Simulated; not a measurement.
# BaCeO3 (Pm-3m): following an unstable mode, part 2 of 3

Wanted: the energy along a soft mode of BaCeO3 (Pm-3m) and the structure at the end.

DFT PBEsol+U, scalar-relativistic, plane waves, PAW.

So far, highest frequency on the path or at a solved wavevector (cm⁻¹): step 2 (response at finite wavevector) 749. Also lowest frequency on the path (cm⁻¹): step 2 -173.

The database entry behind the starting cell is an old determination (1934), so it need not match the best structure at ambient conditions.

## (4) The mode frozen in, largest atomic shift 0.6 Å

The atoms are moved along the unstable eigenvector, the largest shift by 0.6 Å, with the cell fixed.

Input file input.yaml:

```yaml
crystal:
  lattice:
    - [4.4276656135, 4.4276656135, 0.0]
    - [4.4276656135, 0.0, 4.4276656135]
    - [4.4276656135, 0.0, -4.4276656135]
  atoms:
    - { symbol: Ba, position: [0.0, 0.0, 0.0] }
    - { symbol: Ba, position: [0.0, 0.5, 0.5] }
    - { symbol: Ce, position: [0.5, 0.25, 0.75] }
    - { symbol: Ce, position: [0.5, 0.75, 0.25] }
    - { symbol: O, position: [0.5, -0.0677557942, -0.0677557942] }
    - { symbol: O, position: [0.5, 0.5677557942, 0.5677557942] }
    - { symbol: O, position: [0.5, 0.0677557942, 0.4322442058] }
    - { symbol: O, position: [0.5, 0.4322442058, 0.0677557942] }
    - { symbol: O, position: [0.0, 0.5, 0.0] }
    - { symbol: O, position: [0.0, 0.0, 0.5] }
kpoints:
  mp_grid: { grid: [4, 4, 4] }
hamiltonian:
  xc: pbesol
  hubbard: { sites: [{ species: Ce, l: f, u_eff: 5.0 }] }
scf:
  occupations: { method: gaussian, width: 0.02 }
output:
  forces: true
  stress: true
  eigenvalues: true
```

Command:

```console
> dft run input.yaml --threads 8 --pin off --max-ram 14336MiB --backend cpu --events-out ev --progress --plain --runs-dir out
```

Numbers of over 12 decimals in the logs are rounded to 6 here.

The log of the run:

```text
[...]
Crystal: 10 atoms, lattice volume = 173.602 Å³
Basis set: ecut = 420 eV, 3383 PW (Γ), exchange–correlation on 90×90×90 points (8 copies of the dense FFT grid, shifted against one another)
Bands: 50, of which v1, the nominal top of the filled ones, is band 40 counted from 1 (39 counted from 0)
Symmetry: 16 space group operations
[...]
k-points: 13 of 64
[...]
k-point 0: bands = [... 36 lower, 8.3084, 8.5875, 8.5875, 8.7427, 11.3590, 11.4344, 11.4344, 11.7077, ... 15 higher]
  k-point 1: bands = [... 36 lower, 8.2044, 8.3894, 8.4134, 8.5781, 11.4623, 11.5040, 11.5335, 11.7210, ... 15 higher]
  k-point 2: bands = [... 36 lower, 8.1614, 8.1614, 8.4794, 8.4794, 11.6644, 11.6644, 11.6990, 11.6990, ... 15 higher]
  k-point 12: bands = [... 36 lower, 8.5196, 8.5196, 8.5333, 8.5749, 11.5308, 11.5308, 11.5942, 11.6953, ... 15 higher]
Occupation matrices written to <dir>
[key lines of the parts left out:]
SCF converged after 15 iterations (12 of them on 50 bands)
Free energy (F): -28072.526844 eV
Fermi energy:    10.050807 eV
P = ⅓ Tr σ = -3.5125 GPa (-35.125 kbar)
```

Run time: 4.5 s. Hardware: 8 threads of AMD EPYC 7R43, shared host; peak memory 0.95 GiB.

Numbers from this step:

```yaml
pressure: -3.513 GPa
gap_on_the_k_mesh: 2.616 eV
energy_from_the_undistorted_cell: -44.29 meV/atom
```

The energy, extrapolated to zero smearing, is -44.29 meV/atom against the undistorted cell.

The run ends at a pressure of -3.51 GPa, with forces up to 0.24 eV/Å.

## (5) Energy along the mode, all amplitudes (two of the runs are shown above)

An imaginary frequency means negative curvature, so the energy should fall and then rise again as anharmonic terms take over.

This step gave:

```yaml
depth_at_the_lowest_point_sampled: 44.29 meV/atom
largest_atomic_shift_at_that_point: 0.6 Å
```

Table of energy from the parent by largest atomic shift:

```tsv
largest atomic shift (Å)	energy from the parent (meV/atom)
0.000	0
0.040	-0.564
0.080	-2.23
0.140	-6.65
0.220	-15.4
0.320	-28.8
0.450	-43.7
0.600	-44.3
```

Displacement at unit largest shift by atom:

```tsv
atom	x (Å)	y (Å)	z (Å)	size
Ba1	0.00	0.00	0.00	0.00
Ba2	0.00	0.00	0.00	0.00
Ce3	0.00	0.00	0.00	0.00
Ce4	0.00	0.00	0.00	0.00
O5	-1.00	0.00	0.00	1.00
O6	1.00	0.00	0.00	1.00
O7	0.00	0.00	1.00	1.00
O8	0.00	0.00	-1.00	1.00
O9	0.00	0.00	0.00	0.00
O10	0.00	0.00	0.00	0.00
```

The lowest of the steps tried is the last one, at 0.6 Å, 44.3 meV/atom below the parent; the bottom of the well need not coincide with a step.

## (6) Relaxation from the frozen mode

Starting from the lowest point found, all atoms and the cell are let go, so that strain and other modes of the same symmetry can join in.

Edit input.yaml of step 4 so:

```diff
@@ -22,3 +22,3 @@
 scf:
-  occupations: { method: gaussian, width: 0.02 }
+  occupations: { method: fixed }
 output:
@@ -27 +27,6 @@
   eigenvalues: true
+relax:
+  adjacent_minimum: "off"
+  f_tol: 0.002
+  max_steps: 120
+  cell: { stress_tol: 0.03 }
```

The log of the run:

```text
[...]
Crystal: 10 atoms, lattice volume = 173.602 Å³
Basis set: ecut = 420 eV, 3383 PW (Γ), exchange–correlation on 90×90×90 points (8 copies of the dense FFT grid, shifted against one another)
Bands: 50, of which v1, the nominal top of the filled ones, is band 40 counted from 1 (39 counted from 0)
Symmetry: 16 space group operations
[...]
k-points: 13 of 64
[...]
SCF iter   1: F=—  HF=-28081.032044 eV  |F-HF|=—  |Δ(HF+E_count)|=         —  Δρ=1.45e-1  dr2=2.02e1  ethr=3.10e-3  ⟨swp⟩=7.6  Hψ=2960  notcnv=0  defer=83
[...]
SCF iter  12: F=-28072.526844 eV  HF=-28072.526844 eV  |F-HF|=9.91e-9  |Δ(HF+E_count)|=   1.63e-9  Δρ=3.59e-6  dr2=1.37e-8  ethr=1.25e-10  ⟨swp⟩=18.2  Hψ=5730  notcnv=0
SCF 1 converged in 12 iterations: F = -28072.526844 eV  dr2 = 1.37e-8
[...]
relax step   1: F+E_penalty+E_count = -28072.52684382 eV  Δ(F+E_penalty+E_count) = +0.000e0 eV  max|allowed force component| = 2.353e-1 eV/Å  Δτ_max = 0.0000 Å  P = -3.512 GPa  Ω = 173.602 Å³  (12 SCF iters, dr2 threshold 1.00e-7 eV, accepted)
Crystal: 10 atoms, lattice volume = 162.536 Å³
Basis set: ecut = 420 eV, 3175 PW (Γ), exchange–correlation on 90×90×90 points (8 copies of the dense FFT grid, shifted against one another)
[...]
SCF iter   8: F=-28072.558915 eV  HF=-28072.558915 eV  |F-HF|=1.02e-7  |Δ(HF+E_count)|=   1.65e-7  Δρ=1.16e-5  dr2=1.97e-7  ethr=1.25e-9  ⟨swp⟩=18.7  Hψ=5051  notcnv=0
SCF 2 converged in 8 iterations: F = -28072.558915 eV  dr2 = 1.97e-7
relax step   2: F+E_penalty+E_count = -28072.55891513 eV  Δ(F+E_penalty+E_count) = -3.207e-2 eV  max|allowed force component| = 9.246e-2 eV/Å  Δτ_max = 0.0272 Å  P = +5.298 GPa  Ω = 162.536 Å³  energy of the carried Pulay correction = +3.201e-2 eV  (8 SCF iters, dr2 threshold 1.00e-6 eV, accepted)
Crystal: 10 atoms, lattice volume = 168.997 Å³
Basis set: ecut = 420 eV, 3311 PW (Γ), exchange–correlation on 90×90×90 points (8 copies of the dense FFT grid, shifted against one another)
[...]
SCF iter   7: F=-28072.634116 eV  HF=-28072.634116 eV  |F-HF|=4.01e-8  |Δ(HF+E_count)|=   7.38e-7  Δρ=1.72e-5  dr2=6.61e-7  ethr=1.25e-9  ⟨swp⟩=15.3  Hψ=5102  notcnv=0
SCF 3 converged in 7 iterations: F = -28072.634116 eV  dr2 = 6.61e-7
[...]
relax step   3: F+E_penalty+E_count = -28072.63411615 eV  Δ(F+E_penalty+E_count) = -7.520e-2 eV  max|allowed force component| = 2.529e-3 eV/Å  Δτ_max = 0.0114 Å  P = -0.062 GPa  Ω = 168.997 Å³  energy of the carried Pulay correction = +1.307e-2 eV  (7 SCF iters, dr2 threshold 1.00e-6 eV, accepted)
[...]
relax step   4: F+E_penalty+E_count = -28072.63790522 eV  Δ(F+E_penalty+E_count) = -3.789e-3 eV  max|allowed force component| = 7.186e-3 eV/Å  Δτ_max = 0.0075 Å  P = +0.068 GPa  Ω = 168.664 Å³  energy of the carried Pulay correction = +1.403e-2 eV  (6 SCF iters, dr2 threshold 1.00e-6 eV, accepted)
[...]
relax step   5: F+E_penalty+E_count = -28072.63824399 eV  Δ(F+E_penalty+E_count) = -3.388e-4 eV  max|allowed force component| = 2.429e-2 eV/Å  Δτ_max = 0.0054 Å  P = -0.030 GPa  Ω = 168.773 Å³  energy of the carried Pulay correction = +1.371e-2 eV  (7 SCF iters, dr2 threshold 6.68e-7 eV, accepted)
[...]
relax step   6: F+E_penalty+E_count = -28072.63896122 eV  Δ(F+E_penalty+E_count) = -7.172e-4 eV  max|allowed force component| = 7.582e-4 eV/Å  Δτ_max = 0.0065 Å  P = -0.002 GPa  Ω = 168.667 Å³  energy of the carried Pulay correction = +1.402e-2 eV  (7 SCF iters, dr2 threshold 9.16e-8 eV, accepted)
[...]
relax step   7: F+E_penalty+E_count = -28072.62797568 eV  Δ(F+E_penalty+E_count) = +1.099e-2 eV  max|allowed force component| = 1.051e-3 eV/Å  Δτ_max = 0.0000 Å  P = -0.113 GPa  Ω = 168.667 Å³  stress off target by 1.55e-1 GPa  SCF on the basis re-selected at this cell (its energy is not comparable with the rows above)  (8 SCF iters)
[...]
relax step   8: F+E_penalty+E_count = -28072.62861581 eV  Δ(F+E_penalty+E_count) = -6.401e-4 eV  max|allowed force component| = 1.367e-4 eV/Å  Δτ_max = 0.0020 Å  P = -0.006 GPa  Ω = 168.490 Å³  energy of the carried Pulay correction = +5.197e-4 eV  (6 SCF iters, dr2 threshold 6.00e-8 eV, accepted)
[...]
SCF iter   7: F=-28072.627923 eV  HF=-28072.627923 eV  |F-HF|=7.28e-12  |Δ(HF+E_count)|=  2.91e-11  Δρ=6.17e-8  dr2=6.86e-12  ethr=1.00e-12  ⟨swp⟩=10.7  Hψ=3860  notcnv=0
SCF 9 converged in 7 iterations: F = -28072.627923 eV  dr2 = 6.86e-12
relax step   9: F+E_penalty+E_count = -28072.62792279 eV  Δ(F+E_penalty+E_count) = +6.930e-4 eV  max|allowed force component| = 1.289e-4 eV/Å  Δτ_max = 0.0000 Å  P = -0.010 GPa  Ω = 168.490 Å³  stress off target by 1.28e-2 GPa  SCF on the basis re-selected at this cell (its energy is not comparable with the rows above)  (7 SCF iters)
[...]
SCF converged after 7 iterations
Free energy (F): -28072.627923 eV
[...]
Internal energy: -28072.627923 eV  (E = F + TS)
E sigma→0 (E₀):  -28072.627923 eV
Fermi energy:    9.228706 eV
[...]
--- Forces (eV/Å), atoms counted from 1 ---
  atom   1  Ba     0.00000000    -0.00000000     0.00000000
  atom   2  Ba    -0.00000000     0.00000000     0.00000000
  atom   3  Ce    -0.00000000     0.00000000     0.00000000
  atom   4  Ce    -0.00000000     0.00000000     0.00000000
  atom   5  O      0.00012889    -0.00000000     0.00000000
  atom   6  O     -0.00012889     0.00000000     0.00000000
  atom   7  O      0.00000000    -0.00000000    -0.00012889
  atom   8  O     -0.00000000     0.00000000     0.00012889
  atom   9  O     -0.00000000     0.00000000     0.00000000
  atom  10  O      0.00000000    -0.00000000    -0.00000000
  max |Σ_I F_I| component: 1.79e-18 eV/Å
--- Stress (GPa, compression-positive) ---
       -0.012776      -0.000000      -0.000000
       -0.000000      -0.003237       0.000000
       -0.000000       0.000000      -0.012776
  P = ⅓ Tr σ = -0.0096 GPa (-0.096 kbar)
--- Band table (eV; the first three rows and the last of 13) ---
  k-point 0: bands = [... 36 lower, 8.7069, 9.1298, 9.1298, 9.2287, 12.0127, 12.0244, 12.0244, 12.3279, ... 6 higher]
  k-point 1: bands = [... 36 lower, 8.6190, 8.8240, 8.8328, 9.0392, 12.1057, 12.1139, 12.1447, 12.3464, ... 6 higher]
  k-point 2: bands = [... 36 lower, 8.5051, 8.5051, 8.8520, 8.8520, 12.2844, 12.2844, 12.3358, 12.3358, ... 6 higher]
  k-point 12: bands = [... 36 lower, 8.8867, 9.0338, 9.0338, 9.0935, 12.1448, 12.1448, 12.2716, 12.3148, ... 6 higher]
Occupation matrices written to <dir>
--- Relaxed structure (7 steps of the walk, 7 accepted, 2 SCFs on fresh bases) ---
  F+E_penalty+E_count = -28072.62792279 eV   max|allowed force component| = 1.289e-4 eV/Å   (the final SCF, on the basis selected at the relaxed cell)
  cell:  # Å, volume = 168.4901 Å³
    - [4.347611, 4.457006, 0.0]
    - [4.347611, 0, 4.347611]
    - [4.347611, 0, -4.347611]
  atoms:
    - { symbol: Ba, position: [0, 0, 0] }
    - { symbol: Ba, position: [0, 0.5, 0.5] }
    - { symbol: Ce, position: [0.500000, 0.250000, 0.75] }
    - { symbol: Ce, position: [0.500000, 0.75, 0.250000] }
    - { symbol: O, position: [0.500000, -0.064588, -0.064588] }
    - { symbol: O, position: [0.500000, 0.564588, 0.564588] }
    - { symbol: O, position: [0.500000, 0.064588, 0.435412] }
    - { symbol: O, position: [0.500000, 0.435412, 0.064588] }
    - { symbol: O, position: [0, 0.5, 0.0] }
    - { symbol: O, position: [0, 0.0, 0.5] }
```

It took 15 s on 8 threads; peak memory 0.99 GiB; 1.7 min of CPU time.

Step by step:

```tsv
step	energy less that of the first step (eV)	largest force component (eV/Å)	pressure (GPa)	volume (Å³)
1	0.0000	0.2353	-3.51	173.60
2	-0.0321	0.0925	5.30	162.54
3	-0.1073	0.0025	-0.06	169.00
4	-0.1111	0.0072	0.07	168.66
5	-0.1114	0.0243	-0.03	168.77
6	-0.1121	0.0008	0.00	168.67
7*	-0.1011	0.0011	-0.11	168.67
8	-0.1018	0.0001	-0.01	168.49
9*	-0.1011	0.0001	-0.01	168.49
```

Relaxation steps marked * repeat the geometry before them on a plane-wave basis chosen anew for their cell, so energy and pressure can jump there.

The run keeps the 16 symmetry operations that it works with, so distortions that break them were not tested.

```tsv
conventional cell, symmetrised	before	after	change
a (Å)	6.262	6.148	-1.8 %
b (Å)	6.262	6.148	-1.8 %
c (Å)	8.855	8.914	+0.7 %
volume (Å³/atom)	17.36	16.85	-2.9 %
```

The atoms that moved most (Å, as changes of fractional coordinates times the final cell):

```tsv
atom	dx	dy	dz	length
O5	0.028	0.000	0.000	0.028
O7	0.000	0.000	-0.028	0.028
O8	0.000	0.000	0.028	0.028
O6	-0.028	0.000	0.000	0.028
```

The relaxed structure:

```cif
data_structure
_symmetry_space_group_name_H-M 'P 1'
_symmetry_Int_Tables_number 1
_cell_length_a 6.2263
_cell_length_b 6.1484
_cell_length_c 6.1484
_cell_angle_alpha 90.000
_cell_angle_beta 60.413
_cell_angle_gamma 60.413
_cell_volume 168.49
loop_
_atom_site_label
_atom_site_type_symbol
_atom_site_fract_x
_atom_site_fract_y
_atom_site_fract_z
_atom_site_occupancy
Ba1 Ba 0.00000 0.00000 0.00000 1
Ba2 Ba 0.00000 0.50000 0.50000 1
Ce3 Ce 0.50000 0.25000 0.75000 1
Ce4 Ce 0.50000 0.75000 0.25000 1
O5 O 0.50000 0.93541 0.93541 1
O6 O 0.50000 0.56459 0.56459 1
O7 O 0.50000 0.06459 0.43541 1
O8 O 0.50000 0.43541 0.06459 1
O9 O 0.00000 0.50000 0.00000 1
O10 O 0.00000 0.00000 0.50000 1
```

This step gave:

| Quantity | Value |
| --- | --- |
| pressure | -0.009596 GPa |
| gap on the k-mesh | 2.784 eV |
| volume per atom | 16.85 Å³ |

The distorted start has space group I4/mcm; the relaxation ends in I4/mcm.

## (7) The new phase in its own primitive cell

The relaxed structure is symmetrised, reduced to its primitive cell and relaxed tightly, as its phonons need.

Input file input.yaml:

```yaml
crystal:
  lattice:
    - [-3.0742249382, 3.0742249382, 4.4570059947]
    - [3.0742249382, -3.0742249382, 4.4570059947]
    - [3.0742249382, 3.0742249382, -4.4570059947]
  atoms:
    - { symbol: Ba, position: [0.75, 0.25, 0.5] }
    - { symbol: Ba, position: [0.25, 0.75, 0.5] }
    - { symbol: Ce, position: [0.0, 0.0, 0.0] }
    - { symbol: Ce, position: [0.5, 0.5, 0.0] }
    - { symbol: O, position: [0.8145876661, 0.3145876661, 0.1291753322] }
    - { symbol: O, position: [0.1854123339, 0.6854123339, 0.8708246678] }
    - { symbol: O, position: [0.3145876661, 0.1854123339, 0.5] }
    - { symbol: O, position: [0.6854123339, 0.8145876661, 0.5] }
    - { symbol: O, position: [0.75, 0.75, 0.0] }
    - { symbol: O, position: [0.25, 0.25, 0.0] }
kpoints:
  mp_grid: { grid: [6, 6, 6] }
hamiltonian:
  xc: pbesol
  hubbard: { sites: [{ species: Ce, l: f, u_eff: 5.0 }] }
scf:
  occupations: { method: fixed }
output:
  forces: true
  stress: true
  eigenvalues: true
relax:
  adjacent_minimum: "off"
  f_tol: 0.001
  max_steps: 60
  cell: { stress_tol: 0.01 }
```

The log of the run:

```text
[...]
Crystal: 10 atoms, lattice volume = 168.490 Å³
Basis set: ecut = 420 eV, 3303 PW (Γ), exchange–correlation on 90×90×90 points (8 copies of the dense FFT grid, shifted against one another)
Bands: 50, of which v1, the nominal top of the filled ones, is band 40 counted from 1 (39 counted from 0)
Symmetry: 16 space group operations
[...]
k-points: 30 of 216
[...]
- { symbol: Ba, position: [0.250000, 0.750000, 0.500000] }
    - { symbol: Ce, position: [0, 0, 0] }
    - { symbol: Ce, position: [0.5, 0.5, 0] }
    - { symbol: O, position: [0.814595, 0.314595, 0.129191] }
    - { symbol: O, position: [0.185405, 0.685405, 0.870809] }
    - { symbol: O, position: [0.314595, 0.185405, 0.500000] }
    - { symbol: O, position: [0.685405, 0.814595, 0.500000] }
    - { symbol: O, position: [0.75, 0.75, 0] }
    - { symbol: O, position: [0.25, 0.25, 0] }
[key lines of the parts left out:]
SCF converged after 6 iterations
Free energy (F): -28072.627819 eV
Fermi energy:    9.230029 eV
P = ⅓ Tr σ = -0.0003 GPa (-0.003 kbar)
```

Wall time 13 s (8 threads); peak memory 1.1 GiB; 93 s of CPU time.

Little changed from the start: no atom moved by 0.005 Å and no cell edge by 0.1 %.

This step gave:

```
pressure           : -3.16e-4 GPa
direct gap on mesh : 2.784 eV
```

The largest force component left is 0.039 meV/Å and the pressure is 0.000 GPa, within the tolerances set. The cell now holds 16.85 Å³/atom.

(Continued in part 3 of 3.)

[Logs are printed without paths, hosts, clocks, repeated set-up lines and the standing remarks that a program may print on its own settings, such as how far it seeks lower states.]

[Hosts, paths, dates, database ids (printed as entryN), source tags and the programs' standing remarks are cut or masked in the printed files.]
